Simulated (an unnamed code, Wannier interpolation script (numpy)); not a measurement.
# Mo: cost and accuracy of the Hall conductivities, part 2 of 2

Aim: repeat the whole chain for Mo with tighter settings, and see what each step buys.

unnamed code; PBE, plane waves, spinors with spin–orbit coupling; Wannier interpolation.

So far. Step 8 (Self-consistent run, the unnamed code): The run, held to time reversal, converged; its Fermi energy lies at 21.12 eV on this program's zero. Step 8 (Self-consistent run, the unnamed code): Against the run before, the free energy moves by 1.4 meV an atom.

**9. Wannier functions**

Level of this step: PBE plane-wave DFT on spinors with spin-orbit coupling, PAW potentials; Wannier functions; PAW set soft_1 (unnamed code).

The Wannier step is made anew for this run.

Trial orbitals: Mo 5s, Mo 5p and Mo 4d (18 spinor functions). The windows are counted from the Fermi energy of the run before: outer to 39.9 eV above it, frozen to 4.0 eV.

input.yaml reads:

```yaml
crystal:
  lattice:
    - [-1.573415, 1.573415, 1.573415]
    - [1.573415, -1.573415, 1.573415]
    - [1.573415, 1.573415, -1.573415]
  atoms:
    - { symbol: Mo, position: [0.0, 0.0, 0.0] }
kpoints:
  mp_grid: { grid: [12, 12, 12] }
scf:
  occupations: { method: fermi_dirac, width: 0.05 }
  n_extra_bands: 14
  max_iter: 120
  lower_state_search: "off"
hamiltonian:
  xc: pbe
  pseudopotentials: { kind: paw_fr, paw: { folder: soft_1 } }
magnetization:
  noncollinear: true
  spin_orbit: true
checkpoint:
  read: ck
output:
  wannier:
    kmesh: [8, 8, 8]
    projections:
      - { species: Mo, l: s, shell: 5 }
      - { species: Mo, l: p, shell: 5 }
      - { species: Mo, l: d, shell: 4 }
    seedname: w
    disentanglement: { window: [13.77, 61.0], frozen_window: [13.77, 25.12] }
```

Launch:

```console
> dft run input.yaml --threads 4 --pin off --max-ram 9216MiB --backend cpu --events-out ev --progress --plain --runs-dir out
```

Numbers of over 12 decimals in the logs are rounded to 6 here.

The program printed:

```text
[...]
Crystal: 1 atoms, lattice volume = 15.581 Å³
Basis set: ecut = 420 eV, 321 PW (Γ)
Bands: 28, of which v1, the nominal top of the filled ones, is band 14 counted from 1 (13 counted from 0)
Symmetry: 48 space group operations + 48 with time reversal
[...]
k-points: 72 of 1728
Projection manifold: j_resolved (fully-relativistic pseudo-atomic orbitals)
[...]
k-point 0: bands = [... 10 lower, 19.7428, 19.7428, 19.7428, 19.7428, 19.8833, 19.8833, 22.8335, 22.8335, ... 10 higher]
  k-point 1: bands = [... 10 lower, 19.6057, 19.6057, 19.7558, 19.7558, 20.0932, 20.0932, 22.5944, 22.5944, ... 10 higher]
  k-point 2: bands = [... 10 lower, 19.1820, 19.1820, 19.6061, 19.6061, 20.9225, 20.9225, 22.2587, 22.2587, ... 10 higher]
  k-point 71: bands = [... 10 lower, 15.6993, 15.6993, 25.0931, 25.0931, 25.0931, 25.0931, 25.2954, 25.2954, ... 10 higher]
[key lines of the parts left out:]
SCF converged after 2 iterations
Magnetization: |M| = 0.0000 μB,  M = (+0.0000, +0.0000, +0.0000) μB
Free energy (F): -4957.242056 eV
Fermi energy:    21.115938 eV
```

The job ended after 12 s (4 threads of Arm Neoverse V2, shared host; peak memory 1.2 GiB).

The run warns that some states missed the solver's threshold; the test on the path below shows whether that reached the model.

The run wrote the overlaps, projections and energies for the next step.

**10. Sums over the zone**

The script again builds its own model from the overlaps and sums it.

berry.in reads:

```
seed = w
model = projections
fermi_energy = 21.11595
temperature = 300
threads = 4
electrons = 6
meshes = 48 48 48  96 96 96  144 144 144
reduce_mesh = true
outer_window = 13.77 60.53
frozen_window = 13.77 25.12
subspace_iterations = 15
spread_steps = 150
start = atomic
broadening = 0.2
bands_file = bands.tsv
path = 0 0 0  0.5 -0.5 0.5  -0 0 0.5  0 0 0  0.25 0.25 0.25  0.5 -0.5 0.5
check_window = 1.5
```

Launch:

```console
> python berry.py berry.in
```

The program printed:

```text
Wannier interpolation of Berry-phase quantities

 bands 46, functions 18, k-points 512 (8 8 8), neighbours 12
 states in the outer window: 30 to 36; frozen: 8 to 12
 subspace: Omega_I = 17.3696 A^2 after 15 iterations; least singular value of the projections 2.82e-02; spread descent 17 steps; share on the trial orbitals 0.9892
 total spread 28.1916 A^2
   n      centre (A)                     spread (A^2)
   1    0.0000    0.0000    0.0000     2.0227
   2    0.0000    0.0000    0.0000     2.0227
   3    0.0000    0.0000    0.0000     2.4098
   4    0.0000    0.0000    0.0000     2.4098
   5    0.0000    0.0000    0.0000     2.4098
   6    0.0000    0.0000    0.0000     2.4098
[...]
sums are averaged over 96 operations of the point group (48 with time reversal)
 Fermi level of the model for 6 electrons at 300 K: 21.1824 eV (+66 meV from the typed one)

 bands on the path within 1.5 eV of the Fermi level: miss against the run's own, r.m.s. 3.6 meV, largest 14 meV (404 levels)
 model ready after 14 s

 anomalous Hall conductivity at the Fermi level (S/cm)
   mesh            T = 0: yz          zx          xy    |  T: yz          zx          xy       seconds   points summed
   48   48   48          0.0         0.0         0.0  |         0.0         0.0         0.0      12.7    110592
   96   96   96          0.0         0.0         0.0  |         0.0         0.0         0.0       4.4     36864
  144  144  144          0.0         0.0         0.0  |         0.0         0.0         0.0      11.5     99840
 mesh 48 48 48: spin Hall z:xy x:yz y:zx    -266.7    -266.7    -266.7; orbital    5001.1    5001.1    5001.1; Nernst   0.000   0.000   0.000
 mesh 96 96 96: spin Hall z:xy x:yz y:zx    -264.4    -264.4    -264.4; orbital    5003.9    5003.9    5003.9; Nernst   0.000   0.000   0.000
 mesh 144 144 144: spin Hall z:xy x:yz y:zx    -265.3    -265.3    -265.3; orbital    5002.5    5002.5    5002.5; Nernst   0.000   0.000   0.000
 largest part removed by the averaging on the shifted mesh 48 48 48 (noise of model and mesh): ahc 0, shc 7, ohc 8

 at the Fermi level, T = 300 K: states below 6.000, density of states 0.583 /eV a cell
[...]
plasma energies xx yy zz (eV):    8.472    8.472    8.472
[...]
spin Hall conductivity ((hbar/e) S/cm); rows current, columns field
   x         0.0        0.0        0.0
             0.0        0.0     -265.3
             0.0      265.3        0.0
   y         0.0        0.0      265.3
             0.0        0.0        0.0
          -265.3        0.0        0.0
   z         0.0     -265.3        0.0
           265.3        0.0        0.0
             0.0        0.0        0.0
 orbital (atom-centred) Hall conductivity ((hbar/e) S/cm); rows current, columns field
   x         0.0        0.0        0.0
             0.0        0.0     5002.5
             0.0    -5002.5        0.0
   y         0.0        0.0    -5002.5
             0.0        0.0        0.0
          5002.5        0.0        0.0
   z         0.0     5002.5        0.0
         -5002.5        0.0        0.0
             0.0        0.0        0.0
[...]
done after 43 s
```

It took 43 s on 4 threads; peak memory 0.99 GiB; 2.2 min of CPU time.

Counting electrons on the dense mesh moves the Fermi energy by +66 meV from the typed one; the mesh and smearing of the self-consistent run and the miss of the model all enter. All sums of the script use the moved value.

The model follows the run's bands within 1.5 eV of the Fermi energy to 3.6 meV r.m.s. and 14 meV at worst, inside the 50 and 400 meV that were set as limits.

On the meshes from coarse to fine the spin Hall component z:xy at 300 K reads -267, -264 and -265 (hbar/e) S/cm. The last step changes it by under 1 %, so at the Fermi energy the sum has settled for this model.

**11. Side by side**

```csv
run,spin Hall conductivity ((hbar/e) S/cm),"miss along the path near the Fermi energy, r.m.s. (eV)",core-minutes
"420 eV, SCF 9×9×9, Wannier 6×6×6",-264,0.00855,2.6
"420 eV, SCF 12×12×12, Wannier 8×8×8",-265,0.00358,3.8
```

The runs together, line z:xy. Table of spin Hall conductivity, z:xy by shift of the Fermi energy, zero at the neutral filling; values in (hbar/e) S/cm:

```csv
shift of the Fermi energy (eV),"420 eV, SCF 9×9×9, Wannier 6×6×6","420 eV, SCF 12×12×12, Wannier 8×8×8"
-1.50,-286,-282
-1.40,-340,-344
-1.30,-329,-329
-1.20,-378,-374
-1.10,-417,-417
-1.00,-405,-408
-0.90,-382,-388
-0.80,-364,-370
-0.65,-343,-349
-0.55,-328,-333
-0.45,-309,-313
-0.35,-293,-297
-0.25,-283,-286
-0.15,-274,-277
-0.05,-268,-269
0.00,-264,-265
0.05,-262,-262
0.15,-256,-254
0.25,-246,-242
0.35,-236,-231
0.45,-228,-221
0.55,-222,-214
0.65,-216,-207
0.80,-208,-197
0.90,-203,-191
1.00,-193,-181
1.10,-179,-168
1.20,-179,-168
1.30,-116,-104
1.40,84.4,92.7
1.50,175,197
```

**12. What came out**

| Item | Value |
| --- | --- |
| spin Hall conductivity z:xy, 420 eV, SCF 9×9×9, Wannier 6×6×6 | -264 (hbar/e) S/cm |
| spin Hall conductivity z:xy, 420 eV, SCF 12×12×12, Wannier 8×8×8 | -265 (hbar/e) S/cm |

Runs whose values don't stand are left out. From the first to the last of the runs compared the spin Hall conductivity goes from -264 to -265 (hbar/e) S/cm, at 1.5 times the cost; the last two runs agree within 1 %. Only the intrinsic part is computed; wherever there are carriers, scattering adds side-jump and skew parts of either sign.

[Logs and program files are shortened in this print: banners, set-up blocks, solver, clock and traceback lines can be left out without a mark of their own.]

[Logs are printed without paths, hosts, clocks, repeated set-up lines and the standing remarks that a program may print on its own settings, such as how far it seeks lower states.]

[Hosts, paths, dates, database ids (printed as entryN), source tags and the programs' standing remarks are cut or masked in the printed files.]

[Where a cell is said to come from a database of computed structures, the database is the Materials Project.]

[Lattice constants of own cells that a recipe calls measured were typed without a cited source.]
